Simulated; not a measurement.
# AlN (P6_3mc): Ca_Al, q = −1, part 2 of 2

One charge state (−1) of a substitutional impurity in AlN (P6_3mc), run in a cell of 72 host atoms with 1 Al taken out and 1 Ca put in.

Plane-wave PAW DFT, r2SCAN and HSE06; relaxation and single points of a defect supercell at fixed charge in a uniform background.

So far: The starting structure; Relaxing the atoms, r2SCAN.

### 3. Relaxation, HSE06

Level of this step: plane-wave PAW DFT, HSE06; relaxation of all atoms of a supercell at fixed charge in a uniform background; PAW set soft_1.

A change of functional changes the forces, most of all where a carrier localises, so the structure is relaxed again under HSE06.

Input file qm1.hrelax/input.yaml:

```yaml
crystal:
  checkpoint: "../qm1.relax.run"
  host: checkpoint
total_charge: -1
basis:
  ecutwfc: 420
  xc_grid: 2
hamiltonian:
  xc: hse06
  pseudopotentials: { kind: paw, paw: { folder: soft_1 } }
kpoints:
  mp_grid: { grid: [1, 1, 1], shift: [0.25, 0.25, 0.25] }
scf:
  occupations: { method: fixed }
  max_iter: 100
output:
  forces: true
  charged_corrections:
    epsilon: [4.49, 4.49, 4.72]
    static_epsilon: [8.15, 8.15, 9.65]
    defect_position: [0.444444, 0.555556, 0.499602]
relax:
  f_tol: 0.03
  max_steps: 40
  escape_saddle: false
checkpoint:
  write: "../qm1.hrelax.run"
  compress: false
  write_wavefunctions: true
  write_every: 100000
```

On the command line:

```sh
$ dft run input.yaml --threads 8 --pin off --max-ram 18841MiB --backend cpu --events-out ev --progress --plain --runs-dir out
```

Numbers of over 12 decimals in the logs are rounded to 6 here.

Output:

```text
[...]
Warning: kpoints.mp_grid.shift: disabling space-group detection — at a shift other than 0 and half a step a hybrid functional's run that is held to the crystal's symmetry can end above its lowest state, and by default nothing tells of it, so the full k-mesh [...]
crystal.checkpoint: the structure is that of <dir>, a `relax` run, at its step 8: its result, under r2scan at a charge of -1 e; 72 atoms read, 0 with a starting moment; this deck's functional is hse06; no density is read with it (checkpoint.read); [...]
exact exchange: scf.exx.singularity resolves to wigner_seitz, which cuts the screened interaction at the faces of the exchange supercell's Wigner-Seitz cell, so that each pair interacts once, at the shortest of its separations (the periodic images that this [...]
[...]
davidson cushion auto → on  (no smearing: the cushion is to keep the highest requested band from converging to the state above it; pin scf.eigensolver.cushion to override)
Crystal: 72 atoms, lattice volume = 748.907 Å³
Basis set: ecut = 420 eV, 14685 PW (Γ), exchange–correlation on 128×128×144 points (8 copies of the dense FFT grid, shifted against one another)
Bands: 220, of which v1, the nominal top of the filled ones, is band 148 counted from 1 (147 counted from 0)
Symmetry: 1 space group operations
k-points: 1
[...]
SCF iter   1: F=—  HF=-34593.380571 eV  |F-HF|=—  |Δ(HF+E_count)|=         —  Δρ=1.35e-1  dr2=1.73e2  ethr=1.00e-1  ⟨swp⟩=6.0  Hψ=877  notcnv=0
[...]
SCF iter  12: F=-34540.816888 eV  HF=-34540.816888 eV  |F-HF|=7.72e-9  |Δ(HF+E_count)|=   7.36e-8  Δρ=1.53e-6  dr2=2.20e-8  ethr=3.80e-11  ⟨swp⟩=5.0  Hψ=618  notcnv=0
SCF 1 converged in 12 iterations: F = -34540.816888 eV  dr2 = 2.20e-8
[...]
Exchange kernel: α = 0.2500, screened, ω = 0.2079 Å⁻¹, Wigner–Seitz truncation, v(0) = 858.6100 eV·Å³, q-mesh 1×1×1, nearest image of the exchange supercell L = 9.32 Å, pair-density grid 45×45×48, without the augmentation charges, whose exchange is taken in [...]
Frozen-core exchange: fock
[...]
SCF iter   7: F=-34558.285488 eV  HF=-34558.285492 eV  |F-HF|=3.62e-6  |Δ(HF+E_count)|=   9.83e-6  Δρ=1.99e-5  dr2=9.20e-6  ethr=1.72e-8  ⟨swp⟩=4.0  Hψ=512  notcnv=0
SCF 2 stopped early in 7 iterations: F = -34558.285488 eV  dr2 = 9.20e-6
  Residual-converged pass: ⟨swp⟩=3.0  Hψ=560  notcnv=0  max |occ|·‖R‖ = 4.9e-6 eV (tolerance 6.7e-6 eV)  dr2=9.16e-6  dr2_onsite=2.64e-7  max |Δocc| = 0.0e0
hybrid outer 1: dexx = +1.048e-1 eV, tail = 5.48e-5 eV
SCF iter   1: F=—  HF=-34558.284891 eV  |F-HF|=—  |Δ(HF+E_count)|=         —  Δρ=2.99e-5  dr2=7.71e-6  ethr=9.26e-8  ⟨swp⟩=9.0  Hψ=565  notcnv=0
[...]
SCF iter   3: F=-34558.284889 eV  HF=-34558.284889 eV  |F-HF|=3.33e-8  |Δ(HF+E_count)|=   2.50e-8  Δρ=4.28e-6  dr2=7.76e-8  ethr=1.01e-10  ⟨swp⟩=4.0  Hψ=633  notcnv=0
SCF 3 converged in 3 iterations: F = -34558.284889 eV  dr2 = 7.76e-8
[...]
hybrid outer 2: dexx = +3.372e-7 eV, tail = 1.64e-7 eV, Δε = 2.61e-3 eV (about 1.81e-4 eV left of the loop's levels), ΔF = 3.23e-3 eV/Å (tail 1.09e-3)
relax step   1: F+E_penalty+E_count = -34558.28488973 eV  Δ(F+E_penalty+E_count) = +0.000e0 eV  max|allowed force component| = 2.877e-2 eV/Å  Δτ_max = 0.0000 Å  (22 SCF iters, accepted)
hybrid SCF converged: 2 outer / 10 inner (+12 warm-up), last move |dexx| = 3.37e-7 eV, tail = 1.64e-7 eV
Stability not checked: this state was not tested for a lower state beside it, because the functional holds exact exchange (a hybrid, or Hartree-Fock), whose exchange loop this test does not read (fock_operator; see scf.lower_state_search)
Free energy (F): -34558.284890 eV
[...]
Internal energy: -34558.284890 eV  (E = F + TS)
E sigma→0 (E₀):  -34558.284890 eV
Fermi energy:    6.879885 eV
[...]
--- Forces (eV/Å), atoms counted from 1 ---
  atom   1  Al    -0.00107584    -0.00200062    -0.00718283
  atom   2  Al    -0.02417226    -0.01436504    -0.01496438
  [... 6 atoms left out ...]
  atom   9  Al    -0.01501951    -0.00775791    -0.02015776
  [... 1 atom left out ...]
  atom  11  N      0.02493908     0.01463423     0.01941272
  [... 21 atoms left out ...]
  atom  33  Al     0.01171718    -0.00712769    -0.01757748
  atom  34  Ca    -0.00078679     0.00018815     0.00232707
  atom  35  N     -0.02444440     0.01478465     0.01759402
  atom  36  N      0.00159122    -0.00073387    -0.00432200
  [... 3 atoms left out ...]
  atom  40  N      0.00130986    -0.00077337    -0.02332086
  atom  41  Al    -0.00062841     0.01525983    -0.01881191
  [... 1 atom left out ...]
  atom  43  N      0.00006247    -0.02789728     0.01803893
  [... 14 atoms left out ...]
  atom  58  Al     0.02440240    -0.01597384    -0.01537849
  [... 14 atoms left out ...]
  max |Σ_I F_I| component: 4.23e-4 eV/Å
[...]
--- Band table (eV) ---
[...]
guard bands above this table: 20 of the run's 220 bands. The solve was not asked for them (output.publish_guard_bands: true or output.eigenvalues: true publishes all)
--- Relaxed structure (1 steps of the walk, 1 accepted, 0 SCFs on fresh bases) ---
  F+E_penalty+E_count = -34558.28488973 eV   max|allowed force component| = 2.877e-2 eV/Å
  atoms:
    - { symbol: Al, position: [0.222029, 0.111266, 0.250583] }
    - { symbol: Al, position: [0.107135, 0.221385, 0.499076] }
    [... 6 atoms left out ...]
    - { symbol: Al, position: [0.216876, 0.442055, 0.247220] }
    [... 1 atom left out ...]
    - { symbol: N, position: [0.189498, 0.428571, 0.430029] }
    [... 21 atoms left out ...]
    - { symbol: Al, position: [0.557890, 0.441852, 0.247073] }
    - { symbol: Ca, position: [0.444401, 0.555323, 0.499141] }
    - { symbol: N, position: [0.571172, 0.428563, 0.430006] }
    - { symbol: N, position: [0.444391, 0.555352, 0.193165] }
    [... 3 atoms left out ...]
    - { symbol: N, position: [0.444335, 0.555449, 0.722239] }
    - { symbol: Al, position: [0.557693, 0.782877, 0.247232] }
    [... 1 atom left out ...]
    - { symbol: N, position: [0.571164, 0.810240, 0.430053] }
    [... 14 atoms left out ...]
    - { symbol: Al, position: [0.778518, 0.552841, 0.499157] }
    [... 14 atoms left out ...]
```

Wall time 92 s (8 threads of Arm Neoverse V1, shared host); peak memory 2.1 GiB.

No atom moved by 0.005 Å in the relaxation.

The largest force component ends at 0.0288 eV/Å, within the tolerance of 0.03 eV/Å.

### 4. Single point

Exact exchange opens the gap and lessens the self-interaction that spreads bound carriers; this run is a single point that starts from the saved hybrid relaxation. This run also reports how far each state near the gap is spread.

Input file qm1.hyb/input.yaml:

```yaml
crystal:
  checkpoint: "../qm1.hrelax.run"
  host: checkpoint
total_charge: -1
basis:
  ecutwfc: 420
  xc_grid: 2
hamiltonian:
  xc: hse06
  pseudopotentials: { kind: paw, paw: { folder: soft_1 } }
kpoints:
  mp_grid: { grid: [1, 1, 1], shift: [0.25, 0.25, 0.25] }
scf:
  occupations: { method: fermi_dirac, width: 0.01 }
  max_iter: 100
output:
  forces: true
  charged_corrections:
    epsilon: [4.49, 4.49, 4.72]
    static_epsilon: [8.15, 8.15, 9.65]
    defect_position: [0.444444, 0.555556, 0.499602]
  eigenvalues: true
  eigenstates: { localisation: true }
  populations: true
checkpoint:
  read: "../qm1.hrelax.run"
  write: "../qm1.hyb.run"
  compress: false
  write_wavefunctions: false
  write_every: 100000
```

Output:

```text
[...]
Warning: checkpoint.read: where the exact-exchange loop starts from the saved orbitals it accepts no state on its first cycle, because this run fills its levels by another recipe than the state's run did (scf.occupations, or the total moment that [...]
[...]
Crystal: 72 atoms, lattice volume = 748.907 Å³
Basis set: ecut = 420 eV, 14685 PW (Γ), exchange–correlation on 128×128×144 points (8 copies of the dense FFT grid, shifted against one another)
Bands: 220, of which v1, the nominal top of the filled ones, is band 148 counted from 1 (147 counted from 0)
Symmetry: 1 space group operations
k-points: 1
[...]
Stability of the state it starts from, as read at its close in the unpolarized treatment: not read, because the functional holds exact exchange (a hybrid, or Hartree-Fock), whose exchange loop this test does not read (fock_operator)
[...]
Frozen-core exchange: fock
[...]
[... 3 atoms left out ...]
  atom  40  N      0.00129895    -0.00078533    -0.02378143
  atom  41  Al    -0.00062747     0.01521413    -0.01871113
  [... 1 atom left out ...]
  atom  43  N      0.00006052    -0.02827514     0.01826142
  [... 14 atoms left out ...]
  atom  58  Al     0.02431642    -0.01599244    -0.01540236
  [... 14 atoms left out ...]
  max |Σ_I F_I| component: 4.47e-5 eV/Å
[...]
F Makov-Payne    = n/a  (the rows are of the electrons' constant alone; dft place-levels tells what screens the charge)
[...]
--- Band table (eV) ---
[...]
--- Löwdin populations: 72 sites ---
  site symbol       q [e]
     0     Al      1.8930
     1     Al      1.9180
  [... 6 atoms left out ...]
     8     Al      1.9249
  [... 1 atom left out ...]
    10      N      6.1949
  [... 21 atoms left out ...]
    32     Al      1.9241
    33     Ca      8.1771
    34      N      6.1928
    35      N      6.0475
  [... 3 atoms left out ...]
    39      N      6.1702
    40     Al      1.9249
  [... 1 atom left out ...]
    42      N      6.1949
  [... 14 atoms left out ...]
    57     Al      1.9237
  [... 14 atoms left out ...]
  spilling = 0.009050 (of n_electrons = 296.000000)
[key lines of the parts left out:]
Free energy (F): -34558.284890 eV
Fermi energy:    9.907412 eV
```

It took 75 s on 8 threads; peak memory 2.1 GiB; 9.2 min of CPU time.

Reading the cycles: dr2 is the Hartree energy of the density residual (eV), the measure of convergence; HF is the Harris–Foulkes estimate of the energy, which meets the free energy F at convergence.

Under HSE06 at one point at (¼, ¼, ¼) the largest force component on this structure is 0.03 eV/Å.

From eigenstates.tsv, first k-point; energies on the run's zero. The participation number counts the atoms that a state is spread over, of 72; bands count from 0.

```csv
spin,band,energy (eV),occupation,participation,largest share on,share
both,142,5.978,2.00,36.6,N35,0.07
both,143,6.058,2.00,35.3,N11,0.08
both,144,6.240,2.00,14.4,N35,0.17
both,145,6.432,2.00,8.4,N40,0.29
both,146,6.731,2.00,9.5,N43,0.19
both,147,6.880,2.00,6.6,N35,0.31
both,148,12.935,0.00,57.2,Ca34,0.06
both,149,13.033,0.00,62.1,Ca34,0.03
both,150,13.199,0.00,62.4,Ca34,0.04
both,151,13.214,0.00,62.5,Ca34,0.04
both,152,13.290,0.00,63.9,Ca34,0.03
```

Under HSE06 at one point at (¼, ¼, ¼), the highest filled state is spread over 7 of 72 atoms, and the lowest empty one, 6.05 eV above it, is spread over 57 of 72 atoms.

Löwdin populations of the atoms near the centre, and their excess over far atoms of the same element, which can also hold differences between inequivalent host sites (the log counts sites from 0):

```csv
atom,distance from the centre (Å),electrons,excess
Ca34,0.00,8.177,-
N35,2.16,6.193,0.135
N43,2.17,6.195,0.137
N11,2.17,6.195,0.137
N40,2.22,6.170,0.112
N36,3.05,6.048,-0.011
Al41,3.11,1.925,0.034
Al33,3.11,1.924,0.033
```

### 5. What came out

```yaml
charge: −1
total_moment: none, the run has no spin polarisation
energy_gained_in_the_first_finished_relaxation_of_this_state_as_set_up: 6.99 eV, from the randomly displaced start
largest_displacement_from_the_ideal_sites_r2scan: 0.31 Å
neighbours_of_ca34_r2scan: N 2.16, N 2.17, N 2.17, N 2.22, N 3.05, Al 3.11, Al 3.11, Al 3.11, Al 3.13, Al 3.13, Al 3.13, Al 3.13, Al 3.13, Al 3.13 Å
move_of_ca34_off_its_site: 0.01 Å
highest_filled_state_at_the_first_k_point: spread over 7 of 72 atoms
lowest_empty_state_at_the_first_k_point: 6.05 eV above it, spread over 57 of 72 atoms
```

At charge −1 the cell relaxes by 6.99 eV from its start (a figure that depends in part on that start) in its first finished relaxation; after the last one (r2SCAN) atoms stand up to 0.31 Å from the ideal sites; at the first k-point the highest filled state is spread over 7 of 72 atoms and the lowest empty one lies 6.05 eV above it. The energy fell by 6.994 eV from the randomly displaced start; against the sites as typed, N40 ends farthest off, by 0.31 Å, once the mean shift is taken out. The forces under HSE06 were under the tolerance (0.03 eV/Å) from the start, so no atom moved. Keep in mind: one k-point off the zone centre stands for the whole zone.

[Logs are printed without paths, hosts, clocks, repeated set-up lines and the standing remarks that a program may print on its own settings, such as how far it seeks lower states.]

[Hosts, paths, dates, database ids (printed as entryN), source tags and the programs' standing remarks are cut or masked in the printed files.]

[A defect's name tells the site on which it was built; relaxed atoms can leave that site.]

[For some hosts the program warned that the k-mesh of the response run may be too coarse for force constants and the static dielectric constant; such warnings are not shown here.]
